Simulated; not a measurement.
## The vacancy V_B in BP (F-43m) at charge 0

Aim: the structure, spin and electronic states of V_B in BP (F-43m) with charge 0. The model is a cell of 64 host atoms with 1 B taken out.

Main program and level: unnamed code; plane-wave PAW DFT, r2SCAN; relaxation and single points of a defect supercell.

### Step 1. The structure

The cell holds 63 atoms: 31 B and 32 P. Its edges and angles: a = 9.073 Å, b = 9.073 Å, c = 9.073 Å, α = 90.0°, β = 90.0°, γ = 90.0°. It derives from BP (space group F-43m). Nearest the centre at fractional (0.500, 0.500, 0.500): P16 at 1.96 Å, P23 at 1.96 Å, P60 at 1.96 Å, P38 at 1.96 Å, B57 at 3.21 Å, B59 at 3.21 Å, B58 at 3.21 Å, B28 at 3.21 Å.

Coordinates:

```xyz
63
Lattice="9.0727 0.0000 0.0000 0.0000 0.0000 -9.0727 0.0000 9.0727 0.0000" Properties=species:S:1:pos:R:3 pbc="T T T"
B     0.0000    0.0000    0.0000
B     0.0000    2.2682   -2.2682
B     2.2682    2.2682    0.0000
B     2.2682    0.0000   -2.2682
P     1.1341    1.1341   -1.1341
P     1.1341    3.4023   -3.4023
P     3.4023    3.4023   -1.1341
P     3.4023    1.1341   -3.4023
B     0.0000    4.5364    0.0000
B     0.0000    6.8046   -2.2682
B     2.2682    6.8046    0.0000
B     2.2682    4.5364   -2.2682
P     1.1341    5.6705   -1.1341
P     1.1341    7.9386   -3.4023
P     3.4023    7.9386   -1.1341
P     3.4023    5.6705   -3.4023
B     0.0000    0.0000   -4.5364
B     0.0000    2.2682   -6.8046
B     2.2682    2.2682   -4.5364
B     2.2682    0.0000   -6.8046
P     1.1341    1.1341   -5.6705
P     1.1341    3.4023   -7.9386
P     3.4023    3.4023   -5.6705
P     3.4023    1.1341   -7.9386
B     0.0000    4.5364   -4.5364
B     0.0000    6.8046   -6.8046
B     2.2682    6.8046   -4.5364
B     2.2682    4.5364   -6.8046
P     1.1341    5.6705   -5.6705
P     1.1341    7.9386   -7.9386
P     3.4023    7.9386   -5.6705
P     3.4023    5.6705   -7.9386
B     4.5364    0.0000    0.0000
B     4.5364    2.2682   -2.2682
B     6.8046    2.2682    0.0000
B     6.8046    0.0000   -2.2682
P     5.6705    1.1341   -1.1341
P     5.6705    3.4023   -3.4023
P     7.9386    3.4023   -1.1341
P     7.9386    1.1341   -3.4023
B     4.5364    4.5364    0.0000
B     4.5364    6.8046   -2.2682
B     6.8046    6.8046    0.0000
B     6.8046    4.5364   -2.2682
P     5.6705    5.6705   -1.1341
P     5.6705    7.9386   -3.4023
P     7.9386    7.9386   -1.1341
P     7.9386    5.6705   -3.4023
B     4.5364    0.0000   -4.5364
B     4.5364    2.2682   -6.8046
B     6.8046    2.2682   -4.5364
B     6.8046    0.0000   -6.8046
P     5.6705    1.1341   -5.6705
P     5.6705    3.4023   -7.9386
P     7.9386    3.4023   -5.6705
P     7.9386    1.1341   -7.9386
B     4.5364    6.8046   -6.8046
B     6.8046    6.8046   -4.5364
B     6.8046    4.5364   -6.8046
P     5.6705    5.6705   -5.6705
P     5.6705    7.9386   -7.9386
P     7.9386    7.9386   -5.6705
P     7.9386    5.6705   -7.9386
```

The host's dielectric constants go in as inputs: 9.31 for the electrons alone, 9.42 with the ions, computed on the host (DFPT, PBEsol, on the r2SCAN cell), and a cell off the functional's own equilibrium shifts the ionic part.

The cell's shortest repeat is 9.1 Å.

Spin is on, and the cell's moment is fixed at 1 μB.

### Step 2. Relaxation, r2SCAN

Random displacements of about 0.05 Å break the site symmetry at the start, so that the relaxation can reach a distorted minimum if there is one. Forces are taken at one point at (¼, ¼, ¼). The electron count is odd, so at least one spin is unpaired; this run locks the moment at 1 μB.

Contents of q0_M1.relax/input.yaml:

```yaml
crystal:
  lattice:
    - [4.53637082, 0.0, 0.0]
    - [0.0, 0.0, -4.53637082]
    - [0.0, 4.53637082, 0.0]
  atoms:
    - { symbol: B, position: [0.0, 0.0, 0.0] }
    - { symbol: B, position: [0.0, 0.5, 0.5] }
    - { symbol: B, position: [0.5, 0.0, 0.5] }
    - { symbol: B, position: [0.5, 0.5, 0.0] }
    - { symbol: P, position: [0.25, 0.25, 0.25] }
    - { symbol: P, position: [0.25, 0.75, 0.75] }
    - { symbol: P, position: [0.75, 0.25, 0.75] }
    - { symbol: P, position: [0.75, 0.75, 0.25] }
  supercell: [2, 2, 2]
  defects: [{ vacancy: 56 }]
basis:
  ecutwfc: 500
  xc_grid: 2
hamiltonian:
  xc: r2scan
  pseudopotentials: { kind: paw, paw: { folder: soft_1 } }
kpoints:
  mp_grid: { grid: [1, 1, 1], shift: [0.25, 0.25, 0.25] }
magnetization:
  spin_polarized: true
  initial_magnetization: 1
  spin_locking: { lock_magnetization: hard }
scf:
  occupations: { method: fixed }
  max_iter: 100
output:
  forces: true
  charged_corrections: { epsilon: 9.31, static_epsilon: 9.42 }
relax:
  f_tol: 0.02
  max_steps: 80
  random_displacement: { amplitude: 0.05, seed: 5517 }
checkpoint:
  write: "../q0_M1.relax.run"
  compress: false
  write_wavefunctions: true
  write_every: 100000
```

On the command line:

```
$ dft run input.yaml --threads 4 --pin off --max-ram 7536MiB --backend cpu --events-out ev --progress --plain --runs-dir out
```

Numbers of over 12 decimals in the logs are rounded to 6 here.

Log:

```text
[... repeated set-up lines and file paths are left out, and long positions are rounded to six places ...]
Warning: This run holds its total moment fixed (magnetization.spin_locking.lock_magnetization: hard) and mixes its density by anderson or broyden (scf.mixing.algorithm, typed or taken by auto). [...]
Engine: dft, x86_64-unknown-linux-gnu
Pseudopotentials: kind: paw
Pseudopotential: B, paw, valence charge 3, recommended cutoff 500 eV (meta_gga), soft_1/B.paw
Pseudopotential: P, paw, valence charge 5, recommended cutoff 500 eV (meta_gga), soft_1/P.paw
Functional definition: r2SCAN
  parameter k0 = 0.174
  parameter k1 = 0.065
  parameter a1 = 4.9479
  exchange = r2scan_x(k0 = k0, k1 = k1, a1 = a1)
  correlation = r2scan_c
Crystal: 63 atoms, lattice volume = 746.819 Å³
Basis set: ecut = 500 eV, 18949 PW (Γ), exchange–correlation on 144×144×144 points (8 copies of the dense FFT grid, shifted against one another)
Bands: 190, of which v1, the nominal top of the filled ones, is band 127 counted from 1 (126 counted from 0)
Symmetry: 1 space group operations
k-points: 1
Non-local potential: B, projectors of the file, l = 0: 2, l = 1: 2, l = 2: 1
Non-local potential: P, projectors of the file, l = 0: 2, l = 1: 2, l = 2: 1
PAW form: soft (Blöchl's): semilocal exchange-correlation on the pseudo side does not see the compensation charge
PAW frozen core: B, regenerated for the run's functional (the file was generated under x = pbe(κ = 0.804, μ = 0.219515), c = pbe(β = 0.066725))
PAW frozen core: P, regenerated for the run's functional (the file was generated under x = pbe(κ = 0.804, μ = 0.219515), c = pbe(β = 0.066725))
PAW one-centre angular grid: B, 302 points (default); XC on 223 of its mesh's 2233 points in the sphere
PAW one-centre angular grid: P, 302 points (default); XC on 160 Gauss nodes
Initial density: superposition of atomic densities (chi_scale 0.1, normalization cell)
Starting moments: Σ|m| = 1 μB on 63 of 63 sites
Initial wavefunctions: pseudopotential atomic-orbital guess
Functional: x = r2scan, c = r2scan; τ floored in thin density (d = 2e-4 eV/Å³)
SCF iter   1: F=—  HF=-29182.993133 eV  |F-HF|=—  |Δ(HF+E_count)|=         —  Δρ=4.23e-2 (↑4.20e-2 ↓4.23e-2)  dr2=5.87e1  dr2_τ=1.65e0  dr2_m=5.65e-2  M=1.000 μB ∫|m|=1.008 μB  β_m=1.20  ethr=3.10e-3  ⟨swp⟩=6.0  Hψ=1346  notcnv=0  defer=120
preconditioner: auto → Resta (q_TF=auto, 2.278 Å⁻¹)  ε∞=4.5  [insulator: Δε(μ)=0.127 eV  Ē_g=11.580 eV  n_scr=146 (ndim 8)  ℏωp=21.6 eV  f_vac=0.000  ε∞_Penn≈4.5]
spin=Collinear: Resta preconditioning applied to the charge; magnetization (m = ρ↑ − ρ↓) channel mixes plain (no charge-response kernel on spin).
SCF iter   2: F=—  HF=-29175.229636 eV  |F-HF|=—  |Δ(HF+E_count)|=    7.76e0  Δρ=2.90e-2 (↑2.89e-2 ↓2.90e-2)  dr2=2.58e1  dr2_τ=5.44e-2  dr2_m=4.83e-3  M=1.000 μB ∫|m|=1.334 μB  β_m=1.20  ethr=3.10e-3  ⟨swp⟩=2.5  Hψ=592  notcnv=0  defer=121  κ⁻¹=1.0e0(r=1)
SCF iter   3: F=—  HF=-29171.544748 eV  |F-HF|=—  |Δ(HF+E_count)|=    3.68e0  Δρ=1.09e-2 (↑1.09e-2 ↓1.07e-2)  dr2=3.50e0  dr2_τ=1.31e-2  dr2_m=5.07e-3  M=1.000 μB ∫|m|=2.093 μB  β_m=1.20  ethr=3.10e-3  ⟨swp⟩=2.5  Hψ=531  notcnv=0  defer=122  κ⁻¹=6.5e-2(r=2)
SCF iter   4: F=—  HF=-29171.378848 eV  |F-HF|=—  |Δ(HF+E_count)|=   1.66e-1  Δρ=5.95e-3 (↑5.95e-3 ↓5.92e-3)  dr2=1.09e0  dr2_τ=3.82e-3  dr2_m=7.50e-4  M=1.000 μB ∫|m|=2.235 μB  β_m=1.20  ethr=1.38e-3  ⟨swp⟩=2.0  Hψ=402  notcnv=0  defer=123  κ⁻¹=2.3e-2(r=3)
SCF iter   5: F=—  HF=-29171.363261 eV  |F-HF|=—  |Δ(HF+E_count)|=   1.56e-2  Δρ=2.26e-3 (↑2.26e-3 ↓2.18e-3)  dr2=1.92e-1  dr2_τ=4.22e-4  dr2_m=1.22e-3  M=1.000 μB ∫|m|=2.087 μB  β_m=1.20  ethr=4.31e-4  ⟨swp⟩=3.5  Hψ=526  notcnv=0  defer=123  κ⁻¹=1.3e-3(r=4)
SCF iter   6: F=—  HF=-29171.369325 eV  |F-HF|=—  |Δ(HF+E_count)|=   6.06e-3  Δρ=8.41e-4 (↑8.40e-4 ↓8.41e-4)  dr2=2.38e-2  dr2_τ=1.21e-4  dr2_m=2.70e-4  M=1.000 μB ∫|m|=1.943 μB  β_m=1.20  ethr=7.57e-5  ⟨swp⟩=3.0  Hψ=492  notcnv=0  defer=123  κ⁻¹=2.6e-4(r=5)
SCF iter   7: F=—  HF=-29171.372927 eV  |F-HF|=—  |Δ(HF+E_count)|=   3.60e-3  Δρ=5.28e-4 (↑4.53e-4 ↓5.28e-4)  dr2=5.71e-3  dr2_τ=8.74e-5  dr2_m=1.87e-4  M=1.000 μB ∫|m|=1.984 μB  β_m=1.20  ethr=9.40e-6  ⟨swp⟩=3.0  Hψ=531  notcnv=0  defer=123  κ⁻¹=2.3e-4(r=6)
SCF iter   8: F=—  HF=-29171.375480 eV  |F-HF|=—  |Δ(HF+E_count)|=   2.55e-3  Δρ=3.26e-4 (↑3.26e-4 ↓3.23e-4)  dr2=1.88e-3  dr2_τ=4.20e-5  dr2_m=1.19e-5  M=1.000 μB ∫|m|=2.034 μB  β_m=1.20  ethr=2.26e-6  ⟨swp⟩=3.0  Hψ=574  notcnv=0  defer=123  κ⁻¹=1.4e-5(r=7)
SCF iter   9: F=—  HF=-29171.376373 eV  |F-HF|=—  |Δ(HF+E_count)|=   8.93e-4  Δρ=1.32e-4 (↑1.30e-4 ↓1.32e-4)  dr2=2.40e-4  dr2_τ=6.09e-6  dr2_m=6.80e-6  M=1.000 μB ∫|m|=2.046 μB  β_m=1.20  ethr=7.42e-7  ⟨swp⟩=2.5  Hψ=487  notcnv=0  defer=123  κ⁻¹=3.2e-6(r=8)
SCF iter  10: F=—  HF=-29171.376550 eV  |F-HF|=—  |Δ(HF+E_count)|=   1.78e-4  Δρ=6.03e-5 (↑5.99e-5 ↓6.03e-5)  dr2=7.76e-5  dr2_τ=8.16e-7  dr2_m=2.01e-6  M=1.000 μB ∫|m|=2.043 μB  β_m=1.20  ethr=9.50e-8  ⟨swp⟩=2.0  Hψ=468  notcnv=0  defer=123  κ⁻¹=2.0e-6(r=8)
SCF iter  11: F=—  HF=-29171.376584 eV  |F-HF|=—  |Δ(HF+E_count)|=   3.42e-5  Δρ=2.55e-5 (↑2.55e-5 ↓1.70e-5)  dr2=1.31e-5  dr2_τ=8.92e-8  dr2_m=8.93e-7  M=1.000 μB ∫|m|=2.038 μB  β_m=1.20  ethr=3.07e-8  ⟨swp⟩=3.0  Hψ=525  notcnv=0  defer=123  κ⁻¹=4.8e-6(r=8)
SCF iter  12: F=—  HF=-29171.376590 eV  |F-HF|=—  |Δ(HF+E_count)|=   5.99e-6  Δρ=2.11e-5 (↑2.11e-5 ↓8.92e-6)  dr2=9.60e-6  dr2_τ=4.86e-8  dr2_m=6.36e-7  M=1.000 μB ∫|m|=2.038 μB  β_m=1.20  ethr=3.95e-9  ⟨swp⟩=5.0  Hψ=1102  notcnv=0  κ⁻¹=1.3e-6(r=8)
SCF iter  13: F=—  HF=-29171.376594 eV  |F-HF|=—  |Δ(HF+E_count)|=   3.96e-6  Δρ=1.83e-5 (↑1.83e-5 ↓7.17e-6)  dr2=8.03e-6  dr2_τ=2.08e-8  dr2_m=4.11e-7  M=1.000 μB ∫|m|=2.039 μB  β_m=1.20  ethr=3.79e-9  ⟨swp⟩=5.0  Hψ=1071  notcnv=0  κ⁻¹=1.1e-6(r=8)
SCF iter  14: F=—  HF=-29171.376600 eV  |F-HF|=—  |Δ(HF+E_count)|=   5.15e-6  Δρ=1.14e-5 (↑1.14e-5 ↓6.87e-6)  dr2=3.21e-6  dr2_τ=1.02e-8  dr2_m=1.52e-7  M=1.000 μB ∫|m|=2.040 μB  β_m=1.20  ethr=3.17e-9  ⟨swp⟩=5.5  Hψ=1150  notcnv=0  κ⁻¹=4.9e-6(r=8)
SCF iter  15: F=—  HF=-29171.376603 eV  |F-HF|=—  |Δ(HF+E_count)|=   3.45e-6  Δρ=6.75e-6 (↑6.75e-6 ↓5.07e-6)  dr2=1.09e-6  dr2_τ=1.48e-8  dr2_m=5.52e-8  M=1.000 μB ∫|m|=2.040 μB  β_m=1.20  ethr=1.27e-9  ⟨swp⟩=5.5  Hψ=1167  notcnv=0  κ⁻¹=3.6e-5(r=8)
SCF iter  16: F=-29171.376604 eV  HF=-29171.376604 eV  |F-HF|=1.68e-7  |Δ(HF+E_count)|=   1.36e-6  Δρ=3.54e-6 (↑3.54e-6 ↓2.55e-6)  dr2=3.35e-7  dr2_τ=5.78e-9  dr2_m=1.66e-8  M=1.000 μB ∫|m|=2.041 μB  ethr=4.30e-10  ⟨swp⟩=5.5  Hψ=1121  notcnv=0
SCF 1 converged in 16 iterations: F = -29171.376604 eV  dr2 = 3.35e-7
[...]
SCF iter   3: F=—  HF=-29173.108541 eV  |F-HF|=—  |Δ(HF+E_count)|=   4.02e-4  Δρ=1.74e-4 (↑1.74e-4 ↓1.63e-4)  dr2=6.46e-4  dr2_τ=1.99e-6  dr2_m=4.87e-6  M=1.000 μB ∫|m|=2.004 μB  β_m=1.20  ethr=1.75e-6  ⟨swp⟩=2.5  Hψ=487  notcnv=0  defer=122  κ⁻¹=1.9e-1(r=2)
SCF iter   4: F=—  HF=-29173.108537 eV  |F-HF|=—  |Δ(HF+E_count)|=   4.39e-6  Δρ=8.52e-5 (↑8.27e-5 ↓8.52e-5)  dr2=1.71e-4  dr2_τ=4.72e-7  dr2_m=4.54e-6  M=1.000 μB ∫|m|=2.007 μB  β_m=1.20  ethr=2.55e-7  ⟨swp⟩=3.0  Hψ=519  notcnv=0  defer=122  κ⁻¹=1.6e-2(r=3)
SCF iter   5: F=—  HF=-29173.108591 eV  |F-HF|=—  |Δ(HF+E_count)|=   5.38e-5  Δρ=4.72e-5 (↑4.72e-5 ↓4.63e-5)  dr2=4.88e-5  dr2_τ=1.45e-7  dr2_m=4.74e-7  M=1.000 μB ∫|m|=2.016 μB  β_m=1.20  ethr=6.76e-8  ⟨swp⟩=3.0  Hψ=499  notcnv=0  defer=113  κ⁻¹=3.5e-3(r=4)
SCF iter   6: F=—  HF=-29173.109121 eV  |F-HF|=—  |Δ(HF+E_count)|=   5.30e-4  Δρ=1.77e-5 (↑1.70e-5 ↓1.77e-5)  dr2=6.74e-6  dr2_τ=5.34e-8  dr2_m=1.73e-7  M=1.000 μB ∫|m|=2.018 μB  β_m=1.20  ethr=1.93e-8  ⟨swp⟩=2.5  Hψ=478  notcnv=0  defer=112  κ⁻¹=1.2e-3(r=5)
SCF iter   7: F=—  HF=-29173.109123 eV  |F-HF|=—  |Δ(HF+E_count)|=   2.38e-6  Δρ=8.68e-6 (↑7.61e-6 ↓8.68e-6)  dr2=1.72e-6  dr2_τ=8.65e-9  dr2_m=3.64e-8  M=1.000 μB ∫|m|=2.017 μB  β_m=1.20  ethr=2.66e-9  ⟨swp⟩=2.5  Hψ=472  notcnv=0  defer=112  κ⁻¹=3.2e-4(r=6)
SCF iter   8: F=—  HF=-29173.109124 eV  |F-HF|=—  |Δ(HF+E_count)|=   7.45e-7  Δρ=4.12e-6 (↑3.74e-6 ↓4.12e-6)  dr2=4.58e-7  dr2_τ=2.55e-9  dr2_m=6.98e-9  M=1.000 μB ∫|m|=2.016 μB  β_m=1.20  ethr=6.79e-10  ⟨swp⟩=2.0  Hψ=501  notcnv=0  defer=112  κ⁻¹=3.1e-5(r=7)
SCF iter   9: F=—  HF=-29173.109124 eV  |F-HF|=—  |Δ(HF+E_count)|=   1.89e-7  Δρ=1.68e-6 (↑1.68e-6 ↓1.60e-6)  dr2=7.11e-8  dr2_τ=6.22e-10  dr2_m=1.49e-9  M=1.000 μB ∫|m|=2.016 μB  β_m=1.20  ethr=3.95e-11  ⟨swp⟩=3.0  Hψ=1260  notcnv=0  κ⁻¹=9.5e-6(r=8)
SCF iter  10: F=—  HF=-29173.109124 eV  |F-HF|=—  |Δ(HF+E_count)|=   3.97e-8  Δρ=8.63e-7 (↑8.52e-7 ↓8.63e-7)  dr2=1.89e-8  dr2_τ=1.20e-10  dr2_m=6.75e-10  M=1.000 μB ∫|m|=2.016 μB  β_m=1.20  ethr=2.81e-11  ⟨swp⟩=4.5  Hψ=958  notcnv=0  κ⁻¹=2.8e-6(r=8)
SCF iter  11: F=-29173.109124 eV  HF=-29173.109124 eV  |F-HF|=1.48e-9  |Δ(HF+E_count)|=   1.16e-8  Δρ=3.99e-7 (↑3.86e-7 ↓3.99e-7)  dr2=3.69e-9  dr2_τ=2.79e-11  dr2_m=7.37e-11  M=1.000 μB ∫|m|=2.016 μB  ethr=7.47e-12  ⟨swp⟩=4.0  Hψ=920  notcnv=0
SCF 9 converged in 11 iterations: F = -29173.109124 eV  dr2 = 3.69e-9
relax step   9: F+E_penalty+E_count = -29173.10912402 eV  Δ(F+E_penalty+E_count) = -4.372e-4 eV  max|allowed force component| = 1.206e-2 eV/Å  Δτ_max = 0.0093 Å  (11 SCF iters, accepted)
NSCF: frozen V_eff on 1 k-points
the band table was solved once a step of the walk had ended and its energy, with any forces and stress, was formed, with the checks that follow a solve (2203 applications of the Hamiltonian). They found nothing against the state; [...]
iter 1 solved again at ethr=1.47e-12 eV; its pass at ethr=3.10e-3 eV (dr2=3.71e-9 eV) is discarded
SCF iter   1: F=—  HF=-29173.109124 eV  |F-HF|=—  |Δ(HF+E_count)|=         —  Δρ=3.99e-7 (↑3.86e-7 ↓3.99e-7)  dr2=3.67e-9  dr2_τ=2.79e-11  dr2_m=7.37e-11  M=1.000 μB ∫|m|=2.016 μB  β_m=1.20  ethr=1.47e-12  ⟨swp⟩=2.0  Hψ=1303  notcnv=0
SCF iter   2: F=-29173.109124 eV  HF=-29173.109124 eV  |F-HF|=1.14e-9  |Δ(HF+E_count)|=  9.06e-10  Δρ=2.97e-7 (↑2.89e-7 ↓2.97e-7)  dr2=2.12e-9  dr2_τ=9.66e-12  dr2_m=1.02e-11  M=1.000 μB ∫|m|=2.016 μB  ethr=1.45e-12  ⟨swp⟩=2.5  Hψ=642  notcnv=0
SCF 10 converged in 2 iterations: F = -29173.109124 eV  dr2 = 2.12e-9
NSCF: frozen V_eff on 1 k-points
the band table was solved once a step of the walk had ended and its energy, with any forces and stress, was formed, with the checks that follow a solve (1341 applications of the Hamiltonian). They found nothing against the state; [...]
SCF converged after 2 iterations
Stability not checked: this state was not tested for a lower state beside it, because the mixer in use, unlike msr1, does not test its closes by its own steps (another_mixer; see scf.mixing.algorithm and scf.lower_state_search)
Magnetization: 1.0000 μB (127.0000 up, 126.0000 down)
Absolute magnetization: 2.0249 μB (∫|ρ↑−ρ↓|, with the PAW one-centre terms)
Spin contamination: 0.3193 ħ² per cell (⟨S²⟩ above its minimum at these occupations)
Per-site moments (μB) at R_I (Å): [(0.00102124, 0.810716), (-0.000428379, 0.808182), (-0.000429738, 0.808132), [... 60 left out ...]
Free energy (F): -29173.109124 eV
Harris-Foulkes:  -29173.109124 eV  (|F-HF|=1.14e-9)
Internal energy: -29173.109124 eV  (E = F + TS)
E sigma→0 (E₀):  -29173.109124 eV
Fermi energy:    9.109378 (↑ 9.109378, ↓ 9.057650) eV
--- Per-component energies (eV) ---
  E_band       = 571.539894
  E_kinetic    = 3802.693165
  E_local      = -2002.673491  (includes V_loc(G=0)·N_el)
  E_nonlocal   = 1237.621691
  E_hartree    = 571.229427
  E_xc         = -3211.541975
  E_vxc        = -3439.854901  (∫ρ·V_xc dr)
  E_paw        = -20580.493616  (= ΣΔE_a)
  E_vpaw       = -324.818256  (= ΣTr[D̂ρ^β])
  E_aug_tail   = 0.000009  (compensation charges beyond the density's cutoff)
  E_vtau       = 156.112905  (kinetic-family band-sum trace: ∫τ·v_τ [+ j·A + Jᵃ·Aᵃ] dr)
  E_ewald      = -8986.465673
  E_core_change = -3.478661  (= ΣΔE_core)
  E_smearing   = -0.000000  (= −TS)
  E_closure    = -0.000000  (closes the sum)
  Σ components = -29173.109124   (vs F -29173.109124, Δ=0.00e0)
--- Forces (eV/Å), atoms counted from 1 ---
  atom   1  B      0.00135760    -0.00025141     0.00059228
  atom   2  B      0.00020920    -0.00034423     0.00009505
  [... 9 atoms left out ...]
  atom  12  B      0.00079443    -0.00129620    -0.00053678
  [... 3 atoms left out ...]
  atom  16  P      0.00546666     0.00407915    -0.00234790
  [... 2 atoms left out ...]
  atom  19  B      0.00128443     0.00098342     0.00136756
  [... 3 atoms left out ...]
  atom  23  P      0.00129183    -0.00763292     0.00161092
  [... 3 atoms left out ...]
  atom  27  B     -0.00014553    -0.00038868     0.00374918
  atom  28  B      0.00271050     0.00066251     0.00239003
  [... 9 atoms left out ...]
  atom  38  P     -0.00107910    -0.00161740    -0.00227670
  [... 3 atoms left out ...]
  atom  42  B     -0.00333574    -0.00034310    -0.00065310
  [... 7 atoms left out ...]
  atom  50  B     -0.00241293     0.00179834     0.00168361
  [... 9 atoms left out ...]
  atom  60  P     -0.00416958     0.01209410     0.01086537
  [... 3 atoms left out ...]
  max |Σ_I F_I| component: 2.01e-3 eV/Å
--- Band table (eV) ---
  k-point 0 ↑: bands = ["-6.8926", "-6.1604", "-6.1583", "-6.0114", [... 182 left out ...] "15.1529", "15.3368", "15.3492", "15.4007"]
  k-point 0 ↓: bands = ["-6.8782", "-6.1552", "-6.1323", "-5.9963", [... 182 left out ...] "15.1792", "15.3946", "15.4038", "15.4362"]
--- Relaxed structure (9 steps of the walk, 6 accepted, 0 SCFs on fresh bases) ---
  F+E_penalty+E_count = -29173.10912402 eV   max|allowed force component| = 1.206e-2 eV/Å
  atoms:
    - { symbol: B, position: [-5.468137308517939e-5, -1.6585898053748246e-5, 0.000117] }
    - { symbol: B, position: [-0.000661, 0.249848, 0.250050] }
    [... 9 atoms left out ...]
    - { symbol: B, position: [0.247657, 0.247685, 0.498717] }
    [... 3 atoms left out ...]
    - { symbol: P, position: [0.368128, 0.368161, 0.623437] }
    [... 2 atoms left out ...]
    - { symbol: B, position: [0.249992, 0.499884, 0.251039] }
    [... 3 atoms left out ...]
    - { symbol: P, position: [0.370735, 0.626334, 0.375678] }
    [... 3 atoms left out ...]
    - { symbol: B, position: [0.251910, 0.501676, 0.747061] }
    - { symbol: B, position: [0.249621, 0.750686, 0.501299] }
    [... 9 atoms left out ...]
    - { symbol: P, position: [0.626337, 0.370678, 0.375574] }
    [... 3 atoms left out ...]
    - { symbol: B, position: [0.501642, 0.251921, 0.747063] }
    [... 7 atoms left out ...]
    - { symbol: B, position: [0.501543, 0.748419, 0.252697] }
    [... 9 atoms left out ...]
    - { symbol: P, position: [0.624531, 0.624640, 0.620149] }
    [... 3 atoms left out ...]
```

Run time: 1.8 min. Hardware: 4 threads of Intel Xeon 6975P-C (Granite Rapids), shared host; peak memory 2.4 GiB; 7.2 min of CPU time.

The steps of the relaxation:

```csv
step,energy less that of the first step (eV),largest force component (eV/Å)
1,0.0000,1.8002
2,-1.3267,0.9548
3,-1.7131,0.2460
4,-1.6159,0.6423
5,-1.7281,0.0855
6,-1.6795,0.5485
7,-1.7321,0.0289
8,-1.7181,0.2270
9,-1.7325,0.0121
```

Relaxation steps 4, 6, 8 were tried and not accepted.

The atoms that moved most (Å, from the sites as typed, ahead of the random displacement, the mean shift of all atoms taken out):

```csv
atom,dx,dy,dz,length
P16,-0.061,-0.016,0.061,0.088
P60,-0.003,-0.046,0.002,0.046
P38,0.013,0.004,0.038,0.041
P23,-0.038,0.005,-0.013,0.040
B27,0.018,-0.028,-0.016,0.037
B42,0.016,-0.028,-0.018,0.037
B12,-0.020,-0.013,0.020,0.031
B51,-0.013,0.023,-0.015,0.031
```

The largest force component ends at 0.0121 eV/Å, within the tolerance of 0.02 eV/Å. The energy fell by 1.73 eV, counted from the randomly displaced start.

The atoms nearest to the centre after the run:

```csv
atom,distance (Å)
P60,1.935
P23,1.990
P38,1.991
P16,2.029
B42,3.177
B27,3.177
B51,3.180
B50,3.180
B58,3.195
B57,3.195
B19,3.201
B34,3.201
B44,3.214
B28,3.215
B59,3.219
B12,3.238
```

(Continued in part 2 of 2.)

[Logs are printed without paths, hosts, clocks, repeated set-up lines and the standing remarks that a program may print on its own settings, such as how far it seeks lower states.]

[Hosts, paths, dates, database ids (printed as entryN), source tags and the programs' standing remarks are cut or masked in the printed files.]

[A defect's name tells the site on which it was built; relaxed atoms can leave that site.]

[For some hosts the program warned that the k-mesh of the response run may be too coarse for force constants and the static dielectric constant; such warnings are not shown here.]
